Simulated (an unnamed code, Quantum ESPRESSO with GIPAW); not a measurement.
# KHCO2: reducing one 17O shielding tensor by hand

A GIPAW calculation (PBEsol, plane-wave PAW, Quantum ESPRESSO with GIPAW in a patched development version; no macroscopic shape term) gives this shielding tensor, in ppm and Cartesian axes, for one O site of KHCO2 (atom 3; bound to CK4; site symmetry m):

```
   -251.83      -97.07        0.00
    -49.86     -133.14        0.00
      0.00        0.00      195.98
```

The cell is the Cmcm form of a database entry, atoms relaxed, static and at 0 K.

**Task.** Find the isotropic shielding, the principal values, span and skew, and the reduced anisotropy and asymmetry.

1. The isotropic value is a third of the trace: (-251.83 − 133.14 + 195.98) / 3 = -63.0 ppm.

2. Line positions depend to first order on the symmetric part alone, (σ + σᵀ)/2. The antisymmetric part, at most 23.6 ppm here, drops out. Less the isotropic value, the symmetric part is

```
   -188.83      -73.46        0.00
    -73.46      -70.14        0.00
      0.00        0.00      258.98
```

3. For this traceless matrix D, let p = tr(D²)/6 = 19740 and q = det(D)/2 = 1016262. With φ = arccos(q / p^(3/2)) / 3 = 22.84°, the eigenvalues are 2√p cos(φ + 120°·m): 259.0, -35.0 and -223.9. So σ11 = -286.9, σ22 = -98.0 and σ33 = 196.0 ppm.

4. Span Ω = σ33 − σ11 = 482.9 ppm. Skew κ = 3(σ_iso − σ22)/Ω = 0.22.

5. In the Haeberlen order, zz is the value farthest from σ_iso (196.0), yy the nearest (-98.0). The reduced anisotropy is σ_zz − σ_iso = 259.0 ppm and η = (σ_yy − σ_xx)/(σ_zz − σ_iso) = 0.73.

6. From the shielding alone, a static powder pattern of a rigid site is 482.9 ppm wide, with its peak 294.0 ppm from the most shielded edge; the quadrupolar coupling of this nucleus reshapes it and can swamp it.

Measured cost of this study's runs, whether or not they are used above (PBEsol, KHCO2, 10 atoms, k-mesh 4×4×3, cutoff 55 Ry), all on 4 MPI ranks of Arm Neoverse V2, shared host:

| program | run | wall time |
| --- | --- | --- |
| Quantum ESPRESSO's pw.x | SCF | 69 s |
| Quantum ESPRESSO's gipaw.x | NMR shieldings | 6.8 min |

Each time is that of one step. Some steps read the files of earlier runs, which need not all be listed here.

[Banner, clock, file and message-heading lines were taken out of the pw.x and gipaw.x logs.]

[Logs are printed without paths, hosts, clocks, repeated set-up lines and the standing remarks that a program may print on its own settings, such as how far it seeks lower states.]

[Hosts, paths, dates, database ids (printed as entryN), source tags and the programs' standing remarks are cut or masked in the printed files.]

[This study's Quantum ESPRESSO runs used a patched development version (8.0dev).]
